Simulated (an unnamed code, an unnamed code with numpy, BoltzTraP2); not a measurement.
# Band extrema and thermoelectric coefficients of NiWO4, part 5 of 5

Aim: where do the bands of NiWO4 have their extrema, how heavy are electrons and holes, and what Seebeck coefficient follows?

unnamed code; DFT LDA+U, scalar-relativistic, plane waves, PAW.

So far, gap on the ground-state mesh (eV): step 2 (a first look on a coarse mesh) 2.75; step 3 (the cell as tabulated) 2.94; step 7 (effective masses) 2.94.

## 9. The same bands in BoltzTraP2

A public code on the same bands checks the own sums.

This step: DFT LDA+U, scalar-relativistic, plane waves, PAW; rigid bands, constant relaxation time (BoltzTraP2 26.3.1).

On the command line:

```console
> btp2 -vv -n 4 interpolate -m 3 -e -0.12 -E 0.12 boltztrap.boltztrap
> btp2 -vv -n 4 integrate interpolation.bt2 300:801:250
```

Numbers of over 12 decimals in the logs are rounded to 6 here.

What it wrote:

```text
[... loader messages cut ...]
INFO    │ successfully loaded a VASP calculation
INFO    │ Fermi energy: 0.407036
INFO    │ Number of independent second-order linear response tensors: 4
INFO    │ Nvalence (before BANDANA) = 112.0
INFO    │ BANDANA output
INFO    │ 46 0.275192 0.291981 True
INFO    │ 47 0.281260 0.297343 True
INFO    │ 48 0.289136 0.309731 True
INFO    │ 49 0.294075 0.316053 True
INFO    │ 50 0.306638 0.324714 True
INFO    │ 51 0.311708 0.327401 True
INFO    │ 52 0.320919 0.336869 True
INFO    │ 53 0.324687 0.340948 True
INFO    │ 54 0.335499 0.350200 True
INFO    │ 55 0.342471 0.353325 True
INFO    │ 56 0.460748 0.487244 True
INFO    │ 57 0.469298 0.491432 True
INFO    │ 58 0.483327 0.500392 True
INFO    │ 59 0.493225 0.506818 True
INFO    │ 60 0.500938 0.517596 True
INFO    │ 61 0.507221 0.525561 True
INFO    │ 62 0.511390 0.538630 True
INFO    │ 63 0.515422 0.546576 True
INFO    │ 70 0.721893697
```

Run time: 14 s. Hardware: 4 threads of Intel Xeon at 2.50GHz (Skylake/Cascade Lake), shared host; peak memory 2.8 GiB; 14 s of CPU time.

Resolved: 1.6 or more steps of the interpolation mesh to the thermal or Fermi wavevector, and some 400 points in the thermal shell; interpolated between the rows of .condtens and .halltens to the stated doping. Transport, by row:

```
T (K)  doping (cm^-3, + holes)  mu - E_VBM (eV)  S x (uV/K)  S y (uV/K)  S z (uV/K)  sigma/tau x (1/(Ω m s))  sigma/tau y (1/(Ω m s))  sigma/tau z (1/(Ω m s))  kappa_e/tau x (W/(m K s))  kappa_e/tau y (W/(m K s))  kappa_e/tau z (W/(m K s))  R_H xyz, B along z (cm³/C)  resolved by the mesh
  300                 -1.00e21            2.962      -168.3      -145.1      -168.1                  1.02e19                  4.82e18                  9.16e18                    5.58e13                    2.04e13                    4.57e13                    -0.00378                    no
  300                 -3.00e20            2.921      -253.8      -236.2      -261.2                  3.31e18                  1.64e18                  2.90e18                    1.83e13                    6.99e12                    1.43e13                     -0.0157                   yes
  300                 -1.00e20             2.89      -341.8      -325.8      -352.7                  1.14e18                  5.71e17                  9.76e17                    6.27e12                    2.44e12                    4.81e12                     -0.0492                   yes
  300                 -3.00e19            2.857        -443      -427.3      -455.2                  3.46e17                  1.74e17                  2.93e17                    1.90e12                    7.47e11                    1.45e12                      -0.167                   yes
  300                 -1.00e19            2.829      -536.9      -521.3      -549.6                  1.16e17                  5.83e16                  9.78e16                    6.33e11                    2.51e11                    4.82e11                      -0.501                   yes
  300                 -1.00e18            2.769      -734.9      -719.4      -747.8                  1.16e16                  5.85e15                  9.78e15                    6.32e10                    2.51e10                    4.81e10                       -5.02                   yes
  300                  1.00e18           0.1601       764.6       779.5       782.2                  9.46e15                  4.28e15                  6.26e15                    4.18e10                    1.94e10                    2.09e10                        7.72                   yes
  300                  1.00e19           0.1005       566.6       581.4       583.9                  9.43e16                  4.28e16                  6.25e16                    4.18e11                    1.95e11                    2.09e11                       0.771                   yes
  300                  3.00e19           0.0719       472.6       487.3       489.4                  2.82e17                  1.28e17                  1.87e17                    1.24e12                    5.81e11                    6.26e11                       0.257                   yes
  300                  1.00e20           0.0402       371.3       385.3       386.3                  9.23e17                  4.22e17                  6.20e17                    4.03e12                    1.90e12                    2.06e12                      0.0768                   yes
  300                  3.00e20           0.0102       282.4       294.9       293.1                  2.65e18                  1.23e18                  1.83e18                    1.13e13                    5.45e12                    5.98e12                      0.0254                   yes
  300                  1.00e21          -0.0258       190.6       200.8       192.9                  7.95e18                  3.78e18                  5.70e18                    3.24e13                    1.64e13                    1.83e13                     0.00748                   yes
  550                 -1.00e21            2.925      -223.2      -188.6      -219.2                  8.77e18                  3.49e18                  7.67e18                    6.33e13                    1.80e13                    5.16e13                    -0.00152                   yes
  550                 -3.00e20            2.861      -323.2      -290.8        -321                  2.74e18                  1.14e18                  2.39e18                    1.97e13                    5.70e12                    1.58e13                    -0.00803                   yes
  550                 -1.00e20            2.807      -416.6      -384.8        -415                  9.24e17                  3.89e17                  8.06e17                    6.64e12                    1.93e12                    5.30e12                     -0.0266                   yes
  550                 -3.00e19            2.749      -519.8      -488.3      -518.5                  2.78e17                  1.18e17                  2.43e17                    2.00e12                    5.84e11                    1.59e12                     -0.0915                   yes
  550                 -1.00e19            2.696      -614.3      -582.9      -613.1                  9.29e16                  3.94e16                  8.09e16                    6.67e11                    1.95e11                    5.31e11                      -0.277                   yes
  550                 -1.00e18            2.587      -812.6      -781.2      -811.4                  9.30e15                  3.94e15                  8.10e15                    6.65e10                    1.95e10                    5.29e10                       -2.78                   yes
  550                  1.00e18           0.3559       833.7       847.3       827.4                  6.02e15                  3.01e15                  4.09e15                    3.19e10                    1.81e10                    1.62e10                        7.06                   yes
  550                  1.00e19           0.2468       635.4         649       629.1                  6.02e16                  3.00e16                  4.09e16                    3.21e11                    1.83e11                    1.64e11                       0.705                   yes
  550                  3.00e19           0.1946       540.8       554.4       534.4                  1.80e17                  9.00e16                  1.22e17                    9.63e11                    5.49e11                    4.93e11                       0.235                   yes
  550                  1.00e20           0.1371       437.3       450.9       430.6                  5.98e17                  2.99e17                  4.06e17                    3.20e12                    1.83e12                    1.64e12                      0.0701                   yes
  550                  3.00e20           0.0839       343.2       356.8       335.9                  1.76e18                  8.86e17                  1.20e18                    9.49e12                    5.44e12                    4.90e12                       0.023                   yes
  550                  1.00e21            0.023       241.1       254.6       231.5                  5.59e18                  2.84e18                  3.81e18                    3.07e13                    1.78e13                    1.61e13                     0.00658                   yes
  800                 -1.00e21             2.88      -248.8      -213.1      -243.5                  7.87e18                  2.73e18                  6.74e18                    7.09e13                    1.88e13                    5.66e13                     3.58e-4                   yes
  800                 -3.00e20             2.79        -352      -317.2      -347.3                  2.42e18                  8.74e17                  2.08e18                    2.14e13                    5.68e12                    1.70e13                    -0.00132                   yes
  800                 -1.00e20            2.712      -446.5        -412        -442                  8.14e17                  2.97e17                  7.00e17                    7.15e12                    1.90e12                    5.67e12                    -0.00612                   yes
  800                 -3.00e19            2.629      -550.2      -515.7      -545.7                  2.45e17                  8.96e16                  2.11e17                    2.15e12                    5.71e11                    1.70e12                     -0.0229                   yes
  800                 -1.00e19            2.553      -644.8      -610.4      -640.4                  8.17e16                  2.99e16                  7.02e16                    7.15e11                    1.90e11                    5.67e11                     -0.0709                   yes
  800                 -1.00e18            2.394      -843.2      -808.8      -838.7                  8.17e15                  3.00e15                  7.03e15                    7.14e10                    1.89e10                    5.65e10                      -0.719                   yes
  800                  1.00e18           0.5624       864.8       878.8       854.9                  4.61e15                  2.44e15                  3.01e15                    3.31e10                    1.97e10                    2.01e10                        5.39                   yes
  800                  1.00e19           0.4036       666.5       680.5       656.6                  4.61e16                  2.44e16                  3.01e16                    3.34e11                    1.99e11                    2.05e11                       0.538                   yes
  800                  3.00e19           0.3278       571.9       585.9         562                  1.38e17                  7.33e16                  9.03e16                    1.00e12                    5.97e11                    6.16e11                       0.179                   yes
  800                  1.00e20           0.2444       468.1       482.2       458.2                  4.59e17                  2.44e17                  3.00e17                    3.35e12                    1.99e12                    2.06e12                      0.0533                   yes
  800                  3.00e20           0.1676       373.6       387.6       363.4                  1.36e18                  7.25e17                  8.89e17                    1.00e13                    5.97e12                    6.19e12                      0.0174                   yes
  800                  1.00e21           0.0807       270.1       284.2       259.2                  4.39e18                  2.36e18                  2.85e18                    3.33e13                    1.99e13                    2.09e13                     0.00481                   yes
```

Where its mesh resolves the carriers it lies within 3 µV/K of the own sums, in the mean over directions.

## 10. Outcome

```
gap                                                      : 2.921 eV, indirect
valence-band maximum                                     : Z
conduction-band minimum                                  : k = (0.48, -0.5, 0.24)
electron masses (mₑ)                                     : 1.44, 3.16, 3.18
electron valleys                                         : 2
hole masses (mₑ)                                         : 1.27, 3.31, 3.94
Seebeck coefficient at 300 K, n-type 1e19 cm⁻³ (x, y, z) : -536, -524, -547 µV/K
Seebeck coefficient at 300 K, p-type 1e19 cm⁻³ (x, y, z) : 574, 582, 583 µV/K
```

What this shows: NiWO4 has an indirect gap of 2.92 eV at this level, from Z to k = (0.48, -0.5, 0.24), with conductivity masses of 2.3 mₑ (from the curvature) for electrons and 2.2 mₑ for holes. The thermal electron mass at 300 K is 3.1 mₑ, far from the curvature value, so the band is not a simple parabola over kT or further valleys take part. The conduction valley is anisotropic: its heaviest mass is 2.2 times its lightest. A second conduction valley lies only 0.014 eV higher, about kT at 300 K or less and within the error of the functional, so it shares the electrons and the place of the minimum is not settled. At 1e20 cm⁻³ and 300 K the power factor over τ is about equal for electrons and holes. BoltzTraP2 and the finer own interpolation differ by 1 µV/K in the median over 11 shared points, 2 at most. Between 1e17 and 1e18 cm⁻³ the Seebeck coefficient of holes falls by 198 µV/K, the (k/e) ln 10 = 198 µV/K a decade of a non-degenerate gas. At 300 K and 1e18 cm⁻³ the holes give a Lorenz number of 1.33e-8 V²/K², against 1.86e-8 for one parabolic band: bands that are flat along one direction or narrow against kT pull it down (1.49e-8 in two dimensions). Holes this heavy tend to trap themselves as small polarons, for which band transport fails. Semilocal functionals usually give gaps that are too small, and light masses that are too light along with them. Spin–orbit coupling is left out, which can shift and split bands of the heavier elements. The magnetic state is the one reached from the typed moments and may not be the lowest. The cell is held at the given size, where this functional leaves a pressure of -4.8 GPa; gaps, masses and elastic constants belong to that cell. Heavy hole masses rest on level differences of a few meV, which the changing plane-wave count disturbs at this cutoff; they can be off by a quarter.

[Launcher and loader lines and one remark on files are left out of these logs.]

[Logs are printed without paths, hosts, clocks, repeated set-up lines and the standing remarks that a program may print on its own settings, such as how far it seeks lower states.]

[Hosts, paths, dates, database ids (printed as entryN), source tags and the programs' standing remarks are cut or masked in the printed files.]
